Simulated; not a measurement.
Records of electronic-structure calculations.

## A frame of liquid acetonitrile from 298 K (108 atoms): geometry optimisation

The cell holds 108 atoms: 36 C, 18 N and 54 H. Its edges and angles: a = 11.168 Å, b = 9.565 Å, c = 12.015 Å, α = 87.8°, β = 89.0°, γ = 93.2°. 18 acetonitrile placed at random, at 0.782 g/cm^3; overlaps pushed apart, then 10 ps at 398 K with MMFF94 bonds, angles, torsions, charges and radii (Halgren, J. Comput. Chem. 17, 490 (1996)) in harmonic and 12-6 forms. Snapshot after 20 ps at 298 K and fixed volume. The density is a measured one.; then relaxed.

* method: Kohn-Sham DFT, PBE+D3(BJ), PAW (set soft_2), plane waves
* program: unnamed code
* settings of one run: cutoff 420 eV, 1×1×1 k-mesh, Fermi-Dirac occupations, smearing width 0.025 eV, threads 4, repeats 1×1×1
* cost: 4 runs, 12 min in all on 4 threads of Intel Xeon Platinum 8259CL at 2.50GHz (Skylake/Cascade Lake), shared host (the runs of this entry)
* notes: One k-point samples the zone, so gaps and level spacings can miss the band edges. The highest filled and lowest empty levels differ by 6.63 eV (at Γ alone); a semilocal functional tends to put such gaps too low. In a disordered cell it changes from sample to sample and from frame to frame.
* energy change in the relaxation: -48.71 meV/atom
* r.m.s. displacement: 1.219 Å
* largest displacement: 2.373 Å
* free energy per atom: -155.6361 eV/atom
* pressure: -0.01446 GPa
* r.m.s. force component: 0.006 eV/Å
* spacing of highest filled and lowest empty level: 6.625 eV
* wall time of the 4 DFT runs: 12 min

Relaxation lowers the energy by 48.7 meV/atom and moves atoms by 1.2 Å r.m.s.; the r.m.s. force component goes from 0.94 to 0.006 eV/Å, the pressure goes from -0.21 to -0.014 GPa, and the gap from 5.96 to 6.63 eV. Displacements are taken in the final cell, so they leave out its strain. By the final cutoffs no bond was broken or made. The cell shrank by 18.4 % in volume.

[Hosts, paths, dates, database ids (printed as entryN), source tags and the programs' standing remarks are cut or masked in the printed files.]

[The MMFF94 radii named for the starting cell were scaled by 0.96; in molecules described by MMFF94, hydrogen bound to N, O or S took a small fixed 12-6 site in their place.]
